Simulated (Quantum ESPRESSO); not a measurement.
# Bands by layer and vacuum level of the (110) face of hcp Be (28-atom slab), part 3 of 3

Aim: the bands that angle-resolved photoemission would see on the (110) face of hcp Be (28-atom slab), and the vacuum level.

Quantum ESPRESSO 7.5; DFT, PBEsol, plane waves, ultrasoft GBRV pseudopotentials, scalar-relativistic.

So far, work function, upper face (eV): step 4 (planar potential and vacuum level) 4.03; step 8 (before relaxation: planar potential) 4.00.

## Step 10: Before relaxation: bands

File bands.in:

```
&control
  calculation = 'bands'
  prefix = 'pes'
  outdir = './tmp'
  pseudo_dir = './pp'
  verbosity = 'high'
/
&system
  ibrav = 0
  nat = 28
  ntyp = 1
  ecutwfc = 40.0
  ecutrho = 200.0
  occupations = 'smearing'
  nbnd = 76
  smearing = 'fd'
  degauss = 0.00367
/
&electrons
  conv_thr = 1.7e-07
  mixing_beta = 0.3
  electron_maxstep = 120
  mixing_mode = 'local-TF'
  diago_full_acc = .true.
/
ATOMIC_SPECIES
Be 9.0122 be_pbesol_v1.4.uspp.F.UPF
CELL_PARAMETERS angstrom
 3.584200000 0.000000000 0.000000000
 0.000000000 3.958255711 0.000000000
 0.000000000 0.000000000 28.854450000
ATOMIC_POSITIONS crystal
Be 0.750000000 0.333333333 0.757403104
Be 0.250000000 0.666666667 0.757403104
Be 0.750000000 0.833333333 0.717802627
Be 0.250000000 0.166666667 0.717802627
Be 0.750000000 0.333333333 0.678202149
Be 0.250000000 0.666666667 0.678202149
Be 0.750000000 0.833333333 0.638601671
Be 0.250000000 0.166666667 0.638601671
[... 16 atom lines left out ...]
Be 0.750000000 0.333333333 0.282197373
Be 0.250000000 0.666666667 0.282197373
Be 0.750000000 0.833333333 0.242596896
Be 0.250000000 0.166666667 0.242596896
K_POINTS crystal
36
 0.50000000 0.00000000 0.00000000 1
 0.45000000 0.00000000 0.00000000 1
 0.40000000 0.00000000 0.00000000 1
 0.35000000 0.00000000 0.00000000 1
 0.30000000 0.00000000 0.00000000 1
 0.25000000 0.00000000 0.00000000 1
 ! [... 28 more points ...]
 0.50000000 0.12500000 0.00000000 1
 0.50000000 0.06250000 0.00000000 1
```

Command:

```sh
$ OMP_NUM_THREADS=1 mpirun -n 4 pw.x -nk 4 -in bands.in > bands.out
```

Wall time 3.5 min (4 MPI ranks of Arm Neoverse V1, shared host).

A(k,E), total over k along the path and E. Zero: Fermi level.

Values in eV⁻¹, 12 rows by 16 columns, each cell a mean:
```
2.1 4.7 8.2 7.0 4.6 4.3 3.8 3.8 3.3 3.9 2.5 2.7 3.5 3.6 4.7 0.7
2.0 5.4 2.5 4.0 2.3 4.0 3.9 2.2 4.6 4.5 3.6 4.0 3.9 4.0 5.4 2.8
8.6 3.6 1.8 2.2 6.7 7.0 7.7 8.2 6.8 3.6 2.1 1.9 1.0 2.1 3.6 8.8
2.8 1.8 2.0 3.2 3.7 3.6 5.0 4.2 1.5 0.8 2.0 2.5 3.4 2.4 1.3 2.8
1.4 3.2 3.3 3.9 3.4 4.1 3.4 4.4 3.9 0.4 0.1 0.1 0.1 0.1 0.1 0.5
4.7 4.0 4.5 3.4 3.5 4.2 2.9 4.1 5.5 4.6 0.2 0.1 0.1 0.1 1.6 5.1
4.4 5.2 4.6 5.4 5.0 2.5 3.4 2.9 3.8 5.4 5.1 3.1 2.5 3.9 4.9 3.7
4.9 4.1 3.9 4.1 4.4 3.8 2.3 1.0 0.6 3.8 4.2 3.8 2.7 3.6 4.5 4.7
1.7 2.4 3.9 4.5 3.4 2.9 1.8 2.0 2.0 2.4 5.7 4.8 5.2 5.2 5.0 2.2
1.8 2.1 2.1 1.2 1.2 2.0 1.8 1.5 1.4 1.9 3.8 5.2 5.6 5.7 2.8 2.0
1.9 2.5 2.0 1.0 1.0 2.0 2.4 2.0 1.7 2.1 2.4 5.6 6.9 3.8 2.2 2.1
2.6 2.5 1.2 1.0 1.1 1.1 2.5 2.3 2.8 2.2 3.0 4.0 5.4 3.4 2.7 2.0
```
Columns: k along the path (Å⁻¹) from 0 to 3.34 (not evenly spaced); rows upwards: E (eV) from -7.7 to 3.7.

Peaks of A(k,E) at the labelled points: for each region the eleven nearest the zero at most, each over 6 % of that point's highest, and the highest may be left out; weight and spread sum the levels within three half widths or 0.3 eV, so near peaks share levels. Peaks of the spectral function, the first 40 of 129 rows:

```
point  weight on  E (eV)  A (1/eV)  weight near the peak  rms spread of levels (eV)
    X      total   -3.02     16.52                     4                      0.043
    X      total   -2.96     16.22                     4                      0.043
    X      total    -2.4     13.05                     2                          0
    X      total   -1.76     14.12                     4                      0.079
    X      total    -1.6      14.1                     4                      0.079
    X      total   -1.06     12.73                     2                          0
    X      total    0.44     12.97                     2                          0
    X      total    0.82      13.4                     2                          0
    X      total     1.3     25.33                     8                      0.101
    X      total     1.5      26.3                     8                      0.101
    X      total    2.72     12.78                     2                          0
    X        top   -3.02     3.437                 0.912                      0.042
    X        top   -2.94     3.996                 0.912                      0.042
    X        top    -2.4     3.599                 0.555                          0
    X        top   -1.76     3.429                 1.043                      0.078
    X        top    -1.6     3.923                 1.043                      0.078
    X        top   -1.06     3.128                 0.491                          0
    X        top    0.44     2.864                 0.441                          0
    X        top    0.82     3.164                 0.474                          0
    X        top     1.3      5.87                 1.586                        0.1
    X        top     1.5     4.346                 1.586                        0.1
    X        top    2.72     3.397                 0.531                          0
    X     middle   -3.02     3.923                 1.003                      0.042
    X     middle   -2.94     4.432                 1.003                      0.042
    X     middle    -2.4     4.099                 0.628                          0
    X     middle   -1.76      4.65                 1.337                      0.079
    X     middle    -1.6     4.765                 1.337                      0.079
    X     middle   -1.06     3.398                 0.531                          0
    X     middle    0.44     3.911                 0.599                          0
    X     middle    0.82     5.029                 0.755                          0
    X     middle    1.32     9.086                  2.86                        0.1
    X     middle     1.5     9.476                  2.86                        0.1
    X     middle    2.72      4.32                 0.678                          0
    Γ      total   -1.56     11.86                     2                      0.016
    Γ      total   -1.14     6.953                     2                      0.119
    Γ      total    -0.9     7.648                     3                      0.149
    Γ      total    -0.8     7.485                     2                      0.061
    Γ      total   -0.12     7.444                     3                       0.11
    Γ      total    0.02     8.033                     3                       0.11
    Γ      total    0.14     7.675                     3                       0.11
```

Levels are drawn here with a half width of 0.05 eV, so heights of A(k,E) don't compare between steps with other widths.

## Step 11: Other settings: self-consistent run

This step: DFT, PBEsol, plane waves, ultrasoft GBRV pseudopotentials, scalar-relativistic; changed: diagonalization = "ppcg", smearing = "mp", degauss = 0.01029 (Quantum ESPRESSO 7.5).

Other settings are tried. It starts from the last accepted geometry of the run before, which hadn't met its force target.

File scf.in:

```
&control
  calculation = 'scf'
  prefix = 'pes'
  outdir = './tmp'
  pseudo_dir = './pp'
  tprnfor = .true.
/
&system
  ibrav = 0
  nat = 28
  ntyp = 1
  ecutwfc = 40.0
  ecutrho = 200.0
  occupations = 'smearing'
  nbnd = 76
  smearing = 'mp'
  degauss = 0.01029
/
&electrons
  conv_thr = 1.7e-07
  mixing_beta = 0.3
  electron_maxstep = 120
  mixing_mode = 'local-TF'
  diagonalization = 'ppcg'
/
ATOMIC_SPECIES
Be 9.0122 be_pbesol_v1.4.uspp.F.UPF
CELL_PARAMETERS angstrom
 3.584199780 0.000000000 0.000000000
 0.000000000 3.958254040 0.000000000
 0.000000000 0.000000000 28.854449820
ATOMIC_POSITIONS crystal
Be 0.750000000 0.339951140 0.752961180
Be 0.250000000 0.660048860 0.752961180
Be 0.750000000 0.840738460 0.718329230
Be 0.250000000 0.159261540 0.718329230
Be 0.750000000 0.332341740 0.678033790
Be 0.250000000 0.667658260 0.678033790
Be 0.750000000 0.833045210 0.638113310
Be 0.250000000 0.166954790 0.638113310
[... 16 atom lines left out ...]
Be 0.750000000 0.340738460 0.281670770
Be 0.250000000 0.659261540 0.281670770
Be 0.750000000 0.839951140 0.247038820
Be 0.250000000 0.160048860 0.247038820
K_POINTS automatic
10 10 1 0 0 0
```

Command:

```sh
$ OMP_NUM_THREADS=1 mpirun -n 4 pw.x -nk 4 -in scf.in > scf.out
```

Wall time 0.61 s (4 MPI ranks).

The run ended with an error.

## Step 12: Summary of results

* work function: 4.03 eV

The Fermi level of the (110) face of hcp Be (28-atom slab) lies 4.03 eV below the vacuum. Only the strongest levels a point were stored, too few to count surface states. At 21.2 eV the valence spectrum has its highest listed peaks within 10.8 eV at 2.4 eV (Be 2p), 4.2 eV (Be 2p), 5.4 eV (Be 2p) and 7.0 eV (Be 2p). At 1486.7 eV the valence spectrum has its highest listed peaks within 12.6 eV at 4.7 eV (Be 2s), 5.5 eV (Be 2s), 6.2 eV (Be 2s), 7.1 eV (Be 2s) and 8.3 eV (Be 2s). The shell named is the one with most of the intensity, cross sections included, not always the one with most states there.

[Logs are printed without paths, hosts, clocks, repeated set-up lines and the standing remarks that a program may print on its own settings, such as how far it seeks lower states.]

[Hosts, paths, dates, database ids (printed as entryN), source tags and the programs' standing remarks are cut or masked in the printed files.]

[Maps of the electrostatic potential energy from the unnamed code leave out the sawtooth potential of an applied field or a dipole correction, so their vacuum need not be flat; work functions include it.]
